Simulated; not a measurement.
**From PBE to G0W0: SiC (F-43m)**

Wanted: the fundamental gap of SiC (F-43m) with a many-body correction, and what it costs.

Program: an electronic-structure code. Level of theory: PBE, then G0W0 on it, plane waves, PAW. Results are calculated unless marked as measured.

**What was measured.**

- Gap 2.4 eV: Tauc optical (indirect) gap of annealed polycrystalline 3C-SiC; UV-VIS spectroscopic ellipsometry, Tauc analysis; film (CVD ultrathin polycrystalline film, annealed, about 5 nm grains) (“On-Demand CMOS-Compatible Fabrication of Ultrathin Self-Aligned SiC Nanowire Arrays”, 2018, pmc:6267454).

- Gap 2.39 eV: band gap at cryogenic temperature; bulk crystal (literature value) (quoted in “Silicon carbide diodes for neutron detection”, 2020, arxiv:2009.14696).

Most raw output is cut from this account.

## Step 1: Set-up

The structure is cubic, space group F-43m (No. 216). The conventional cell has a = 4.358 Å, b = 4.358 Å, c = 4.358 Å, α = 90.00°, β = 90.00°, γ = 90.00°. Si has 4 C at 1.89 Å nearest. Nearest to C lie 4 Si at 1.89 Å. Farther neighbours are not listed.

Coordinates:

```cif
data_structure
_symmetry_space_group_name_H-M 'F-43m'
_symmetry_Int_Tables_number 216
_cell_length_a 4.3580
_cell_length_b 4.3580
_cell_length_c 4.3580
_cell_angle_alpha 90.000
_cell_angle_beta 90.000
_cell_angle_gamma 90.000
_cell_volume 82.77
loop_
_atom_site_label
_atom_site_type_symbol
_atom_site_symmetry_multiplicity
_atom_site_Wyckoff_symbol
_atom_site_fract_x
_atom_site_fract_y
_atom_site_fract_z
_atom_site_occupancy
Si1 Si 4 a 0.00000 0.00000 0.00000 1
C1 C 4 d 0.25000 0.25000 0.75000 1
```

The cell and positions come from the Crystallography Open Database and are kept as given unless a step says otherwise.

## Step 2: The PBE band structure

Levels along a band path, at the cheap level, show where the edges lie and whether the meshes to come will hold them.

This step: DFT, PBE, plane waves, PAW; PAW set soft_1.

Input file input.yaml:

```yaml
crystal:
  lattice:
    - [0.0, 2.179, 2.179]
    - [2.179, 0.0, 2.179]
    - [2.179, 2.179, 0.0]
  atoms:
    - { symbol: Si, position: [0.0, 0.0, 0.0] }
    - { symbol: C, position: [0.25, 0.25, 0.25] }
kpoints:
  mp_grid: { grid: [10, 10, 10] }
  band_path:
    path:
      - [[0.0, 0.0, 0.0], [-0.5, -0.5, 0.0], [-0.375, -0.375, 0.25]]
      - [[-0.375, 0.0, 0.375], [0.0, 0.0, 0.0], [0.0, 0.0, 0.5], [-0.5, -0.25, 0.25], [-0.5, -0.5, 0.0]]
    npoints: 10
hamiltonian:
  xc: pbe
  pseudopotentials: { kind: paw, paw: { folder: soft_1 } }
scf:
  occupations: { method: fermi_dirac, width: 0.02 }
  n_extra_bands: 4
output:
  eigenvalues: true
  write_density: true
  write_potential: true
  elf: true
  volumetric_format: npy
```

Launch:

```
$ dft run input.yaml --threads 3 --pin off --max-ram 92160MiB --backend cuda --events-out ev --progress --plain --runs-dir out --devices 1 --max-vram 13GiB
```

It took 11 s on 1 × NVIDIA H100 80GB HBM3 (shared by 6 runs) with 3 threads of AMD EPYC 7R13 (Zen 3), shared host; peak memory 0.85 GiB; 3.2 s of CPU time.

Numbers from this step:

```yaml
filled_bands: 4
gap: 1.360 eV
valence_top_at: Γ
conduction_bottom_at: X
least_direct_gap: 4.550 eV
```

The gap is indirect, with the least direct gap 3.19 eV higher.

Electronic bands along the path, in eV, zero at the top of the highest nominally filled band; v1 is the highest filled band, c1 the lowest empty one:

| point | v4 | v3 | v2 | v1 | c1 | c2 | c3 | c4 |
| --- | --- | --- | --- | --- | --- | --- | --- | --- |
| Γ | -15.41 | 0.00 | 0.00 | 0.00 | 6.21 | 7.31 | 7.31 | 7.31 |
| halfway | -13.81 | -3.35 | -1.93 | -1.93 | 4.05 | 6.34 | 10.57 | 10.57 |
| X | -10.39 | -7.80 | -3.19 | -3.19 | 1.36 | 4.33 | 14.01 | 14.01 |
| halfway | -10.34 | -7.64 | -4.23 | -3.04 | 2.10 | 5.31 | 13.33 | 13.55 |
| U | -10.39 | -7.28 | -5.54 | -2.60 | 3.11 | 7.77 | 11.83 | 12.44 |
| jump to K | -10.39 | -7.28 | -5.54 | -2.60 | 3.11 | 7.77 | 11.83 | 12.44 |
| halfway | -13.63 | -4.48 | -2.93 | -0.54 | 6.77 | 7.82 | 8.25 | 9.04 |
| Γ | -15.41 | 0.00 | 0.00 | 0.00 | 6.21 | 7.31 | 7.31 | 7.31 |
| halfway | -14.21 | -4.29 | -0.61 | -0.61 | 5.98 | 7.91 | 7.91 | 9.33 |
| L | -11.84 | -8.54 | -1.05 | -1.05 | 5.43 | 7.23 | 7.23 | 10.04 |
| halfway | -11.19 | -7.83 | -3.71 | -2.26 | 5.25 | 7.27 | 10.14 | 10.99 |
| W | -10.16 | -7.03 | -4.99 | -4.69 | 5.21 | 9.43 | 9.45 | 9.77 |
| halfway | -10.28 | -7.49 | -4.07 | -4.05 | 3.06 | 6.01 | 11.94 | 13.30 |
| X | -10.39 | -7.80 | -3.19 | -3.19 | 1.36 | 4.33 | 14.01 | 14.01 |

Electrostatic potential energy in the ac plane of a cell with a along [110], b along [-110] and c along [001] of the cube at fractional y = 0.000, with atoms of Si and C within 0.2 Å of it. With pseudopotentials it is smooth inside the atoms' cores, unlike the true potential.

Ten even steps from '0' (-41 eV) to '9' (13 eV), each cell a mean:
```
53688863544788744
35742475346633664
78710178788400488
99720279999500599
99975799999866899
99999999999999999
99999999999999999
99999999999999999
99999999999999999
67899987568999986
33799973335899853
73589853753799735
```
Columns run along a (6.2 Å; values clipped at the 3rd and 97th percentile), rows up along c (4.4 Å), edges of the conventional cell, whose origin can differ from the input's. Atoms in or near the plane, at fractional coordinates: Si at (0.50, 0.00), Si at (0.00, 0.00), C at (0.75, 0.75), C at (0.25, 0.75).

ELF in the ac plane of a cell with a along [110], b along [-110] and c along [001] of the cube at fractional y = 0.000, with atoms of Si and C within 0.2 Å of it. It is the smooth field of the valence electrons, not physical close to the nuclei.

Ten even steps from '0' (0.02) to '9' (0.91), each cell a mean:
```
36998996348988984
48986898469967996
48951597468722886
25753575236733763
02577752014777641
00367630001577410
00123200000133100
00000000000000000
22100012221000012
43200023432100123
22221222222222222
33565652324655642
```
Columns run along a (6.2 Å), rows up along c (4.4 Å), edges of the conventional cell, whose origin can differ from the input's. Atoms in or near the plane, at fractional coordinates: Si at (0.50, 0.00), Si at (0.00, 0.00), C at (0.75, 0.75), C at (0.25, 0.75).

## Step 3: The quasiparticle correction

G0W0 replaces the xc potential by the self-energy, built once from these orbitals. Only a window of levels is corrected, while the sums run over the empty bands that the input names. This step takes hard PAW files.

This step: G0W0 on PBE, plane waves, PAW.

Input file input.yaml:

```yaml
crystal:
  lattice:
    - [0.0, 2.179, 2.179]
    - [2.179, 0.0, 2.179]
    - [2.179, 2.179, 0.0]
  atoms:
    - { symbol: Si, position: [0.0, 0.0, 0.0] }
    - { symbol: C, position: [0.25, 0.25, 0.25] }
kpoints:
  mp_grid: { grid: [10, 10, 10] }
hamiltonian:
  xc: pbe
  pseudopotentials: { kind: paw, source: dft }
scf:
  occupations: { method: fixed }
gw:
  n_empty_bands: 557
  ecut_chi: 520
  qp_bands: [v2, c2]
  qp_kpoints: band_edges
  screening: { model: contour_deformation }
```

The job ended after 2.9 min (1 × NVIDIA H100 80GB HBM3 (shared by 6 runs) with 3 threads; peak memory 4.8 GiB; 4.9 min of CPU time).

This step gave:

* bands summed: 561
* RPA ε∞ on this mesh (eigenvalues): 6.609, 6.609, 6.609
* plane waves in the screening matrix: 537
* q-points in the mesh: 1000
* G0W0 gap on the mesh: 2.375 eV
* k of the valence top: 0, 0, 0
* k of the conduction bottom: 0, -0.5, -0.5
* starting gap on the mesh: 1.359 eV
* Z at the valence top: 0.7883
* Z at the conduction bottom: 0.8184
* least direct G0W0 gap on the computed points: 5.743 eV

The gap on the mesh goes from 1.36 eV to 2.38 eV, a correction of +1.02 eV. Between the two edge states, bare exchange in place of the xc potential would open the gap by 6.71 eV, and correlation takes back 5.69 eV.

Limits: finite bands, cutoff and mesh. v1 is the top filled band, c1 the lowest empty one. The levels before and after the correction (eV, zero at the valence-band top of each column):

|  | conduction bottom | valence top |
| --- | --- | --- |
| Kohn-Sham | 1.36 | 0.00 |
| G0W0 | 2.38 | 0.00 |

|  | level | occupation | energy (eV) |
| --- | --- | --- | --- |
| Kohn-Sham | Γ v2-v1 | 2 | 0.000 |
| Kohn-Sham | Γ c1 | 0 | 6.214 |
| Kohn-Sham | Γ c2 | 0 | 7.301 |
| Kohn-Sham | (0 -0.5 -0.5) v2-v1 | 2 | -3.191 |
| Kohn-Sham | (0 -0.5 -0.5) c1 | 0 | 1.359 |
| Kohn-Sham | (0 -0.5 -0.5) c2 | 0 | 4.321 |
| G0W0 | Γ v2-v1 | 2 | 0.000 |
| G0W0 | Γ c1 | 0 | 7.326 |
| G0W0 | Γ c2 | 0 | 8.605 |
| G0W0 | (0 -0.5 -0.5) v2-v1 | 2 | -3.368 |
| G0W0 | (0 -0.5 -0.5) c1 | 0 | 2.375 |
| G0W0 | (0 -0.5 -0.5) c2 | 0 | 5.517 |

The parts of the quasiparticle energy at the two band edges (eV; QP = start + Σx + Σc − Vxc):

| run | edge | start | Σx | Σc | Vxc | Z | QP |
| --- | --- | --- | --- | --- | --- | --- | --- |
| G0W0 | valence top | 9.51 | -18.22 | 1.62 | -15.70 | 0.79 | 8.61 |
| G0W0 | conduction bottom | 10.87 | -7.12 | -4.06 | -11.31 | 0.82 | 10.99 |

## Step 4: Outcome

```yaml
pbe_gap: 1.36 eV, indirect
g0w0_gap_on_the_mesh: 2.38 eV, from k = Γ to k = (0.000, -0.500, -0.500)
gw_settings: 10×10×10 mesh, 557 empty bands, screening to 520 eV, hard PAW files
known_limits: not at the basis limit
```

What this shows: G0W0 changes the gap by +1.02 eV, from 1.36 eV to 2.38 eV on the mesh: the valence edge shifts by −0.89 eV and the conduction edge by +0.12 eV on the run's own scale. Z is 0.79 and 0.82 at the edges, as usual for well-defined quasiparticles. The GW step took 2.9 min, about 16 times the 11 s of the PBE step. The run is at finite bands, cutoff and mesh; with a second rung (352 bands and 380 eV gave 2.35 eV, 561 bands and 520 eV 2.38 eV), a line in one over the bands estimates the limit at 2.41 eV on this mesh. Against experiment, by G0W0@PBE: the gap of 2.38 eV lies −0.02 eV from the measured 2.4 eV (indirect, 2018); the gap of 2.38 eV lies −0.01 eV from the measured 2.39 eV (kind not stated, quoted 2020). The step to the limit would move the fundamental gap by +0.03 eV. The calculation has static nuclei and no excitons; a measured gap holds zero-point and thermal motion, which mostly lowers it.

[Paths, hosts, dates, memory and timing lines, banners, echoed tables and standing remarks are left out of the program output.]

[Logs are printed without paths, hosts, clocks, repeated set-up lines and the standing remarks that a program may print on its own settings, such as how far it seeks lower states.]

[Runs of the session that timed out or met a known fault of the program may be left out.]

[Cells called generated may have been cut or substituted from an entry of the Crystallography Open Database or the Materials Project.]

[Hosts, paths, dates, database ids (printed as entryN), source tags and the programs' standing remarks are cut or masked in the printed files.]
